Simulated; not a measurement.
# CdSe (P6_3mc): Cd_i (6-fold void), q = 0

Wanted: the geometry of Cd_i (6-fold void) at charge 0 in CdSe (P6_3mc), and the states that it brings. We take a cell of 72 host atoms with 1 Cd put in.

Program: an electronic-structure code. Level of theory: plane-wave PAW DFT, r2SCAN; relaxation and single points of a defect supercell. Results are calculated unless marked as measured.

## 1. The structure

The cell holds 73 atoms: 37 Cd and 36 Se. Its edges and angles: a = 13.023 Å, b = 13.023 Å, c = 14.159 Å, α = 90.0°, β = 90.0°, γ = 120.0°. It derives from CdSe (space group P6_3mc). Nearest the centre at fractional (0.667, 0.667, 0.344): Cd73 at 0.00 Å, Cd66 at 2.84 Å, Se68 at 2.84 Å, Cd42 at 2.84 Å, Se44 at 2.84 Å, Cd34 at 2.84 Å, Se36 at 2.84 Å, Se67 at 3.34 Å.

The host's dielectric constants go in as inputs: (8.02, 8.02, 8.09) for the electrons alone, (11.43, 11.43, 12.09) with the ions, computed on the host (DFPT, PBEsol, on the r2SCAN cell), and a cell off the functional's own equilibrium shifts the ionic part.

The cell's shortest repeat is 13.0 Å.

## 2. Relaxing the atoms, r2SCAN

Random displacements of about 0.05 Å break the site symmetry at the start, so that the relaxation can reach a distorted minimum if there is one. Forces are taken at one point at (¼, ¼, ¼).

Input file q0.relax/input.yaml:

```yaml
crystal:
  lattice:
    - [13.02269516, 0.0, 0.0]
    - [-6.51134758, 11.27798483, 0.0]
    - [0.0, 0.0, 14.15932694]
  atoms:
    - { symbol: Cd, position: [0.11111111, 0.22222222, 2.861e-05] }
    - { symbol: Cd, position: [0.22222222, 0.11111111, 0.25002861] }
    - { symbol: Se, position: [0.11111111, 0.22222222, 0.18797139] }
    - { symbol: Se, position: [0.22222222, 0.11111111, 0.43797139] }
    - { symbol: Cd, position: [0.11111111, 0.22222222, 0.50002861] }
    - { symbol: Cd, position: [0.22222222, 0.11111111, 0.75002861] }
    - { symbol: Se, position: [0.11111111, 0.22222222, 0.68797139] }
    - { symbol: Se, position: [0.22222222, 0.11111111, 0.93797139] }
    - { symbol: Cd, position: [0.11111111, 0.55555556, 2.861e-05] }
    - { symbol: Cd, position: [0.22222222, 0.44444444, 0.25002861] }
    - { symbol: Se, position: [0.11111111, 0.55555556, 0.18797139] }
    - { symbol: Se, position: [0.22222222, 0.44444444, 0.43797139] }
    - { symbol: Cd, position: [0.11111111, 0.55555556, 0.50002861] }
    - { symbol: Cd, position: [0.22222222, 0.44444444, 0.75002861] }
    - { symbol: Se, position: [0.11111111, 0.55555556, 0.68797139] }
    - { symbol: Se, position: [0.22222222, 0.44444444, 0.93797139] }
    - { symbol: Cd, position: [0.11111111, 0.88888889, 2.861e-05] }
    - { symbol: Cd, position: [0.22222222, 0.77777778, 0.25002861] }
    - { symbol: Se, position: [0.11111111, 0.88888889, 0.18797139] }
    - { symbol: Se, position: [0.22222222, 0.77777778, 0.43797139] }
    - { symbol: Cd, position: [0.11111111, 0.88888889, 0.50002861] }
    - { symbol: Cd, position: [0.22222222, 0.77777778, 0.75002861] }
    - { symbol: Se, position: [0.11111111, 0.88888889, 0.68797139] }
    - { symbol: Se, position: [0.22222222, 0.77777778, 0.93797139] }
    - { symbol: Cd, position: [0.44444444, 0.22222222, 2.861e-05] }
    - { symbol: Cd, position: [0.55555556, 0.11111111, 0.25002861] }
    - { symbol: Se, position: [0.44444444, 0.22222222, 0.18797139] }
    - { symbol: Se, position: [0.55555556, 0.11111111, 0.43797139] }
    - { symbol: Cd, position: [0.44444444, 0.22222222, 0.50002861] }
    - { symbol: Cd, position: [0.55555556, 0.11111111, 0.75002861] }
    - { symbol: Se, position: [0.44444444, 0.22222222, 0.68797139] }
    - { symbol: Se, position: [0.55555556, 0.11111111, 0.93797139] }
    - { symbol: Cd, position: [0.44444444, 0.55555556, 2.861e-05] }
    - { symbol: Cd, position: [0.55555556, 0.44444444, 0.25002861] }
    - { symbol: Se, position: [0.44444444, 0.55555556, 0.18797139] }
    - { symbol: Se, position: [0.55555556, 0.44444444, 0.43797139] }
    - { symbol: Cd, position: [0.44444444, 0.55555556, 0.50002861] }
    - { symbol: Cd, position: [0.55555556, 0.44444444, 0.75002861] }
    - { symbol: Se, position: [0.44444444, 0.55555556, 0.68797139] }
    - { symbol: Se, position: [0.55555556, 0.44444444, 0.93797139] }
    - { symbol: Cd, position: [0.44444444, 0.88888889, 2.861e-05] }
    - { symbol: Cd, position: [0.55555556, 0.77777778, 0.25002861] }
    - { symbol: Se, position: [0.44444444, 0.88888889, 0.18797139] }
    - { symbol: Se, position: [0.55555556, 0.77777778, 0.43797139] }
    - { symbol: Cd, position: [0.44444444, 0.88888889, 0.50002861] }
    - { symbol: Cd, position: [0.55555556, 0.77777778, 0.75002861] }
    - { symbol: Se, position: [0.44444444, 0.88888889, 0.68797139] }
    - { symbol: Se, position: [0.55555556, 0.77777778, 0.93797139] }
    - { symbol: Cd, position: [0.77777778, 0.22222222, 2.861e-05] }
    - { symbol: Cd, position: [0.88888889, 0.11111111, 0.25002861] }
    - { symbol: Se, position: [0.77777778, 0.22222222, 0.18797139] }
    - { symbol: Se, position: [0.88888889, 0.11111111, 0.43797139] }
    - { symbol: Cd, position: [0.77777778, 0.22222222, 0.50002861] }
    - { symbol: Cd, position: [0.88888889, 0.11111111, 0.75002861] }
    - { symbol: Se, position: [0.77777778, 0.22222222, 0.68797139] }
    - { symbol: Se, position: [0.88888889, 0.11111111, 0.93797139] }
    - { symbol: Cd, position: [0.77777778, 0.55555556, 2.861e-05] }
    - { symbol: Cd, position: [0.88888889, 0.44444444, 0.25002861] }
    - { symbol: Se, position: [0.77777778, 0.55555556, 0.18797139] }
    - { symbol: Se, position: [0.88888889, 0.44444444, 0.43797139] }
    - { symbol: Cd, position: [0.77777778, 0.55555556, 0.50002861] }
    - { symbol: Cd, position: [0.88888889, 0.44444444, 0.75002861] }
    - { symbol: Se, position: [0.77777778, 0.55555556, 0.68797139] }
    - { symbol: Se, position: [0.88888889, 0.44444444, 0.93797139] }
    - { symbol: Cd, position: [0.77777778, 0.88888889, 2.861e-05] }
    - { symbol: Cd, position: [0.88888889, 0.77777778, 0.25002861] }
    - { symbol: Se, position: [0.77777778, 0.88888889, 0.18797139] }
    - { symbol: Se, position: [0.88888889, 0.77777778, 0.43797139] }
    - { symbol: Cd, position: [0.77777778, 0.88888889, 0.50002861] }
    - { symbol: Cd, position: [0.88888889, 0.77777778, 0.75002861] }
    - { symbol: Se, position: [0.77777778, 0.88888889, 0.68797139] }
    - { symbol: Se, position: [0.88888889, 0.77777778, 0.93797139] }
    - { symbol: Cd, position: [0.666667, 0.666667, 0.344] }
  host:
    repeats: [3, 3, 2]
    atoms:
      - { symbol: Cd, position: [0.33333333, 0.66666667, 5.722e-05] }
      - { symbol: Cd, position: [0.66666667, 0.33333333, 0.50005722] }
      - { symbol: Se, position: [0.33333333, 0.66666667, 0.37594278] }
      - { symbol: Se, position: [0.66666667, 0.33333333, 0.87594278] }
basis:
  ecutwfc: 500
  xc_grid: 2
hamiltonian:
  xc: r2scan
  pseudopotentials: { kind: paw, paw: { folder: soft_1 } }
kpoints:
  mp_grid: { grid: [1, 1, 1], shift: [0.25, 0.25, 0.25] }
scf:
  occupations: { method: fixed }
  max_iter: 100
output:
  forces: true
  charged_corrections:
    epsilon: [8.02, 8.02, 8.09]
    static_epsilon: [11.43, 11.43, 12.09]
    defect_position: [0.666667, 0.666667, 0.344]
relax:
  f_tol: 0.02
  max_steps: 80
  random_displacement: { amplitude: 0.05, seed: 2428 }
checkpoint:
  write: "../q0.relax.run"
  compress: false
  write_wavefunctions: true
  write_every: 100000
```

Started as:

```sh
dft run input.yaml --threads 32 --pin off --max-ram 56524MiB --backend cuda --events-out ev --progress --plain --runs-dir out --max-vram 78GiB
```

The program printed:

```text
Engine: dft, aarch64-unknown-linux-gnu
[...]
Pseudopotential: Cd, paw, valence charge 20, recommended cutoff 500 eV (meta_gga), soft_1/Cd.paw
Pseudopotential: Se, paw, valence charge 16, recommended cutoff 500 eV (meta_gga), soft_1/Se.paw
Functional definition: r2SCAN
[...]
Crystal: 73 atoms, lattice volume = 2079.577 Å³
Basis set: ecut = 500 eV, 52785 PW (Γ), exchange–correlation on 192×192×216 points (8 copies of the dense FFT grid, shifted against one another)
Bands: 790, of which v1, the nominal top of the filled ones, is band 658 counted from 1 (657 counted from 0)
[...]
k-points: 1
[...]
Functional: x = r2scan, c = r2scan; τ floored in thin density (d = 2e-4 eV/Å³)
[...]
SCF iter   2: F=—  HF=-503191.796049 eV  |F-HF|=—  |Δ(HF+E_count)|=    1.49e1  Δρ=2.02e-2  dr2=5.97e0  dr2_τ=5.13e-1  ethr=3.10e-3  ⟨swp⟩=3.0  Hψ=1179  notcnv=0  defer=129
[...]
SCF 1 converged in 9 iterations: F = -503191.077899 eV  dr2 = 8.32e-7
[...]
relax step   1: F+E_penalty+E_count = -503191.07789943 eV  Δ(F+E_penalty+E_count) = +0.000e0 eV  max|allowed force component| = 1.174e0 eV/Å  Δτ_max = 0.0000 Å  (9 SCF iters, dr2 threshold 1.00e-5 eV, [...]
[...]
SCF iter   2: F=—  HF=-503191.858817 eV  |F-HF|=—  |Δ(HF+E_count)|=    5.77e0  Δρ=4.00e-3  dr2=1.84e-1  dr2_τ=1.24e-2  ethr=1.09e-4  ⟨swp⟩=3.0  Hψ=1332  notcnv=0  defer=130
[...]
SCF iter   7: F=-503191.899383 eV  HF=-503191.899389 eV  |F-HF|=5.75e-6  |Δ(HF+E_count)|=   2.03e-5  Δρ=3.05e-5  dr2=2.21e-5  dr2_τ=4.36e-7  ethr=6.55e-9  ⟨swp⟩=2.0  Hψ=2115  notcnv=0
[...]
relax step   6: F+E_penalty+E_count = -503192.00224261 eV  Δ(F+E_penalty+E_count) = -2.079e-4 eV  max|allowed force component| = 1.786e-2 eV/Å  Δτ_max = 0.0162 Å  (8 SCF iters, accepted)
[...]
SCF 7 converged in 2 iterations: F = -503192.002243 eV  dr2 = 2.38e-9
[...]
SCF converged after 2 iterations
[...]
```

The job ended after 13 s (1 × NVIDIA GB200 with 32 threads of Arm Neoverse V2, shared host; peak memory 3.9 GiB; 31 s of CPU time).

Relaxation path:

| step | energy less that of the first step (eV) | largest force component (eV/Å) |
| --- | --- | --- |
| 1 | 0.0000 | 1.1741 |
| 2 | -0.8215 | 0.3434 |
| 3 | -0.9190 | 0.0558 |
| 4 | -0.9230 | 0.0420 |
| 5 | -0.9241 | 0.0232 |
| 6 | -0.9243 | 0.0179 |

The atoms that moved most (Å, from the sites as typed, ahead of the random displacement, the mean shift of all atoms taken out):

```csv
atom,dx,dy,dz,length
Se68,0.117,0.057,0.093,0.160
Se36,0.012,-0.126,0.094,0.158
Cd21,0.084,0.059,0.104,0.147
Cd29,-0.007,-0.101,0.099,0.142
Se44,-0.105,0.062,0.065,0.138
Cd45,-0.086,0.049,0.093,0.136
Se35,-0.059,-0.037,-0.107,0.128
Se67,-0.001,0.062,-0.101,0.118
```

The largest force component ends at 0.0179 eV/Å, within the tolerance of 0.02 eV/Å. The energy fell by 0.92 eV, counted from the randomly displaced start.

Neighbours of Cd73 at the end:

| atom | distance (Å) |
| --- | --- |
| Cd34 | 2.899 |
| Cd66 | 2.903 |
| Cd42 | 2.907 |
| Se44 | 2.949 |
| Se36 | 2.975 |
| Se68 | 2.977 |
| Cd69 | 3.329 |
| Cd37 | 3.330 |
| Cd61 | 3.350 |

## 3. Levels and charges at this geometry

The relaxed structure is kept and the sampling changed to a 2×2×2 shifted mesh. This run also reports how far each state near the gap is spread.

The sampling is now a 2×2×2 shifted mesh.

Input file q0.point/input.yaml:

```yaml
crystal:
  checkpoint: "../q0.relax.run"
  host: checkpoint
basis:
  ecutwfc: 500
  xc_grid: 2
hamiltonian:
  xc: r2scan
  pseudopotentials: { kind: paw, paw: { folder: soft_1 } }
kpoints:
  mp_grid: { grid: [2, 2, 2], shift: [0.5, 0.5, 0.5] }
scf:
  occupations: { method: fermi_dirac, width: 0.01 }
  max_iter: 100
output:
  forces: true
  eigenvalues: true
  charged_corrections:
    epsilon: [8.02, 8.02, 8.09]
    static_epsilon: [11.43, 11.43, 12.09]
    defect_position: [0.666667, 0.666667, 0.344]
  eigenstates: { localisation: true }
  populations: true
  band_densities: [{ bands: [v1, v1] }, { bands: [c1, c1] }]
  write_density: true
  write_potential: true
  volumetric_format: npy
checkpoint:
  read: "../q0.relax.run"
  write: "../q0.point.run"
  compress: false
  write_wavefunctions: false
  write_every: 100000
```

The program printed:

```text
crystal.checkpoint: the structure is that of <dir>, a `relax` run, at its step 6: its result, under r2scan at a charge of 0 e; 73 atoms read, 0 with a starting moment; crystal.structure_sha256 for thi [...]
[...]
Crystal: 73 atoms, lattice volume = 2079.577 Å³
Basis set: ecut = 500 eV, 52785 PW (Γ), exchange–correlation on 192×192×216 points (8 copies of the dense FFT grid, shifted against one another)
Bands: 790, of which v1, the nominal top of the filled ones, is band 658 counted from 1 (657 counted from 0)
[...]
SCF iter   2: F=—  HF=-503191.138501 eV  |F-HF|=—  |Δ(HF+E_count)|=   8.68e-3  Δρ=4.26e-4  dr2=4.78e-3  dr2_τ=9.51e-5  ethr=2.09e-6  ⟨swp⟩=2.2  Hψ=4863  notcnv=0
[...]
SCF iter   6: F=—  HF=-503191.155232 eV  |F-HF|=—  |Δ(HF+E_count)|=   2.54e-6  Δρ=3.84e-6  dr2=4.12e-7  dr2_τ=1.13e-8  ethr=4.09e-10  ⟨swp⟩=2.0  Hψ=5212  notcnv=0
SCF iter   7: F=-503191.155232 eV  HF=-503191.155232 eV  |F-HF|=3.18e-8  |Δ(HF+E_count)|=   1.66e-7  Δρ=1.74e-6  dr2=6.01e-8  dr2_τ=2.64e-9  ethr=7.60e-12  ⟨swp⟩=11.2  Hψ=31223  notcnv=0
SCF 1 converged in 7 iterations: F = -503191.155232 eV  dr2 = 6.01e-8
[...]
SCF converged after 7 iterations
[...]
--- Löwdin populations: 73 sites ---
[...]
spilling = 0.005010 (of n_electrons = 1316.000000)
--- Band densities, each state counted as filled ---
[...]
```

The job ended after 12 s (1 × NVIDIA GB200 with 32 threads; peak memory 6.1 GiB).

Under r2SCAN at a 2×2×2 shifted mesh the largest force component on this structure is 0.12 eV/Å, so it isn't at rest in these settings.

From eigenstates.tsv, first k-point; energies on the run's zero. The participation number counts the atoms that a state is spread over, of 73; bands count from 0.

```
spin  band  energy (eV)  occupation  participation  largest share on  share
both   652        6.385        2.00           45.8              Se51   0.04
both   653        6.411        2.00           47.4              Se64   0.03
both   654        6.423        2.00           49.6              Se48   0.04
both   655        6.563        2.00           51.2               Se3   0.03
both   656        6.607        2.00           50.4              Se16   0.03
both   657        8.194        2.00            8.8              Cd73   0.30
both   658        9.196        0.00           70.1              Cd73   0.03
both   659        9.637        0.00           56.4              Cd45   0.04
both   660        9.717        0.00           56.1              Cd37   0.04
both   661        9.925        0.00           47.9              Cd69   0.05
both   662        9.959        0.00           42.2              Cd34   0.08
```

Under r2SCAN at the first k-point of a 2×2×2 shifted mesh, the highest filled state is spread over 9 of 73 atoms, and the lowest empty one, 1.00 eV above it, is spread over 70 of 73 atoms.

From the caveats of place-levels on the r2SCAN run of this state at a 2×2×2 shifted mesh, each cut to its opening words:

- charge 0: a band-filling correction moves a carrier to the host's band edge, which changes its energy by -0.063 eV
- charge 0: its displacements don't fall off away from the defect: farther atoms stand 0.045 Å off the host's places

## 4. Outcome

- charge: 0
- total moment: none, the run has no spin polarisation
- energy gained in the first finished relaxation of this state as set up: 0.92 eV, from the start as set up
- largest displacement from the places given at the start: 0.16 Å
- neighbours of Cd73: Cd 2.90, Cd 2.90, Cd 2.91, Se 2.95, Se 2.97, Se 2.98 Å
- highest filled state at the first k-point: spread over 9 of 73 atoms
- lowest empty state at the first k-point: 1.00 eV above it, spread over 70 of 73 atoms

What this shows: At charge 0 the cell relaxes by 0.92 eV from its start (a figure that depends in part on that start) in its first finished relaxation; after the last one (r2SCAN) atoms stand up to 0.16 Å from the places given at the start; at the first k-point the highest filled state is spread over 9 of 73 atoms and the lowest empty one lies 1.00 eV above it. place-levels (r2SCAN) holds charge 0 at 0 μB (lowest) and 2 μB (0.66 eV over the lowest), and puts (+1/0) at 1.32 eV (with band filling) (no change of the lowest state) and (0/−1) at 1.10 eV (with band filling) (no change of the lowest state) above the valence top, with a gap of 1.10 eV. The energy fell by 0.924 eV from the randomly displaced start; against the sites as typed, Se68 ends farthest off, by 0.16 Å, once the mean shift is taken out. Under r2SCAN at a 2×2×2 shifted mesh, the place-levels run that reads this state adds a band-filling term of -0.06 eV, which it does where it finds carriers beyond a band edge of the host. Limits: r2SCAN makes the gap too small and tends to spread out bound carriers; spin–orbit coupling, which can matter with heavy atoms, is left out; force components of up to 0.12 eV/Å remain in a run at the final settings.

[Logs are printed without paths, hosts, clocks, repeated set-up lines and the standing remarks that a program may print on its own settings, such as how far it seeks lower states.]

[Hosts, paths, dates, database ids (printed as entryN), source tags and the programs' standing remarks are cut or masked in the printed files.]

[A defect's name tells the site on which it was built; relaxed atoms can leave that site.]

[For some hosts the program warned that the k-mesh of the response run may be too coarse for force constants and the static dielectric constant; such warnings are not shown here.]
